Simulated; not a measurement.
# H2PtO2 (model structure): convergence and level of theory in optics, part 2 of 2

Settings are changed, step by step, from a base run on H2PtO2 (model structure). The cell was made here by substitution or stacking, whether or not such a phase is known.

DFT, PBE, plane-wave PAW, default files, scalar-relativistic, independent-particle optical response without local fields.

So far. Step 5 (Spin-orbit coupling): The strongest peak goes from 5.96 to 6.05 eV, at 5.8 times the base run's time.

**7. Open boundary along the normal (continued)**

The absorbance of the free sheet, E ∥ x has structure finer than the step of the table below, so its rows give means over 0.5 eV, whole bins alone (the curve runs from 0.3 to 12 eV). Peaks (eV: height): base run 1.45: 4.62, 4.45: 5.21, 5.95: 7.77, 7.95: 6.24, 8.95: 6.63, 10.30: 7.12, 11.50: 5.55; open boundary along the normal 4.45: 5.18, 5.95: 7.66, 7.50: 5.72, 8.15: 5.46, 9.10: 5.64, 10.00: 5.33, 10.65: 7.01.

The runs together, line E ∥ x. Table of absorbance of the free sheet, E ∥ x by photon energy; means over each step:

```
photon energy (eV)  base run (%)  open boundary along the normal (%)
               1.0         0.984                               0.984
               1.5          3.40                                3.40
               2.0          2.81                                2.81
               2.5          1.57                                1.57
               3.0         0.807                               0.805
               3.5         0.862                               0.860
               4.0          1.56                                1.57
               4.5          4.39                                4.37
               5.0          3.90                                3.91
               5.5          4.96                                5.02
               6.0          5.94                                5.81
               6.5          3.60                                3.59
               7.0          3.53                                3.72
               7.5          4.22                                4.33
               8.0          5.26                                4.74
               8.5          3.45                                4.18
               9.0          5.15                                4.52
               9.5          3.33                                3.95
              10.0          5.12                                4.93
              10.5          5.83                                5.39
              11.0          4.95                                5.38
              11.5          4.86                                4.54
```

The strongest peak stays at 5.96 eV, at 1.7 times the base run's time.

**8. Coarser mesh, 10×10×1**

A change of the response mesh tests the sum over the zone.

Input file input.yaml:

```yaml
crystal:
  lattice:
    - [3.6176921598, -0.174814106, 0.0]
    - [1.6351938517, 3.2317793245, 0.0]
    - [0.0, 0.0, 18.48]
  atoms:
    - { symbol: Pt, position: [0.331727042, 0.331727042, 0.5] }
    - { symbol: O, position: [0.6465844378, 0.6465844378, 0.4585694322] }
    - { symbol: O, position: [0.0168696462, 0.0168696462, 0.5414305678] }
    - { symbol: H, position: [0.6466605197, 0.6466605197, 0.4057876322] }
    - { symbol: H, position: [1.0167935643, 1.0167935643, 0.5942123678] }
kpoints:
  mp_grid: { grid: [11, 11, 1] }
scf:
  occupations: { method: fermi_dirac, width: 0.05 }
hamiltonian:
  xc: pbe
  pseudopotentials: { kind: paw }
output:
  optics:
    e_range: [0, 12]
    de: 0.05
    sigma: 0.05
    drude_damping: 0.1
    nscf_kmesh: { grid: [10, 10, 1] }
    bands: { spectra_wanted_up_to: 12 }
```

Launch:

```console
> dft run input.yaml --threads 4 --pin off --max-ram 8192MiB --backend cpu --events-out ev --progress --plain --runs-dir out
```

Run time: 12 s. Hardware: 4 threads of AMD EPYC 9R45, shared host; peak memory 1.3 GiB; 43 s of CPU time.

This step gave:

| Item | Value |
| --- | --- |
| strongest absorbance peak | 5.964 eV |
| peak absorbance | 7.800 % |
| bands summed | 57 |
| spectra valid up to | 18.10 eV |
| program's estimate of the k-sum error in Im epsilon | 0.39 % |
| electrons in the f-sum | 13.57 |

The absorbance of the free sheet, E ∥ x has structure finer than the step of the table below, so its rows give means over 0.25 eV, whole bins alone (the curve runs from 0.3 to 12 eV). Peaks (eV: height): base run 1.450: 4.62, 4.450: 5.21, 5.950: 7.77, 7.950: 6.24, 8.950: 6.63, 10.300: 7.12, 11.500: 5.55; coarser mesh, 10×10×1 1.450: 4.62, 4.450: 5.22, 5.950: 7.77, 7.950: 6.24, 8.950: 6.63, 10.300: 7.12, 11.500: 5.54.

The runs together, line E ∥ x. Table of absorbance of the free sheet, E ∥ x by photon energy; means over each step:

```
photon energy (eV)  base run (%)  coarser mesh, 10×10×1 (%)
              0.50          1.38                       1.38
              0.75         0.737                      0.737
              1.00         0.906                      0.904
              1.25          1.85                       1.85
              1.50          3.71                       3.71
              1.75          3.63                       3.63
              2.00          2.81                       2.81
              2.25          2.06                       2.06
              2.50          1.58                       1.58
              2.75          1.27                       1.27
              3.00         0.664                      0.664
              3.25         0.702                      0.702
              3.50         0.874                      0.875
              3.75         0.905                      0.905
              4.00          1.47                       1.47
              4.25          3.17                       3.17
              4.50          4.71                       4.71
              4.75          4.09                       4.09
              5.00          3.84                       3.84
              5.25          4.18                       4.18
              5.50          5.07                       5.07
              5.75          5.94                       5.93
              6.00          6.61                       6.61
              6.25          3.91                       3.91
              6.50          3.50                       3.50
              6.75          3.48                       3.48
              7.00          3.45                       3.46
              7.25          3.88                       3.88
              7.50          4.25                       4.25
              7.75          4.73                       4.74
              8.00          5.55                       5.55
              8.25          4.72                       4.72
              8.50          3.26                       3.26
              8.75          3.47                       3.48
              9.00          5.89                       5.89
              9.25          4.06                       4.06
              9.50          3.09                       3.09
              9.75          3.95                       3.95
             10.00          4.99                       4.99
             10.25          6.60                       6.60
             10.50          5.64                       5.64
             10.75          4.90                       4.89
             11.00          4.95                       4.95
             11.25          5.00                       5.00
             11.50          5.27                       5.27
             11.75          3.86                       3.86
```

The strongest peak stays at 5.96 eV, in 51 % of the base run's time.

**9. What came out**

| Property | Result |
| --- | --- |
| strongest absorbance peak | 5.96 eV |
| peak absorbance | 7.80 % |

What this shows: In the base run the highest peak of the absorbance, the carriers’ rise at the lowest energies apart, is 7.8 % of normally incident light, at 5.96 eV (E ∥ x, up to 12 eV). The carriers' damping of 0.1 eV is typed, not computed; it shapes the response at the lowest energies. The run has no spin polarisation; magnetic order or correlation, untested here, could change the spectrum. Spin-orbit coupling is left out of the base run although heavy atoms are present. In the base run the cell is 18.5 Å high, and the in-plane polarisability is (ε − 1) times that height over 4π; a run in another cell uses its own height. The Fermi-Dirac width of 0.05 eV acts as an electron temperature of 580 K in the carriers' term.

[Logs are printed without paths, hosts, clocks, repeated set-up lines and the standing remarks that a program may print on its own settings, such as how far it seeks lower states.]

[Hosts, paths, dates, database ids (printed as entryN), source tags and the programs' standing remarks are cut or masked in the printed files.]
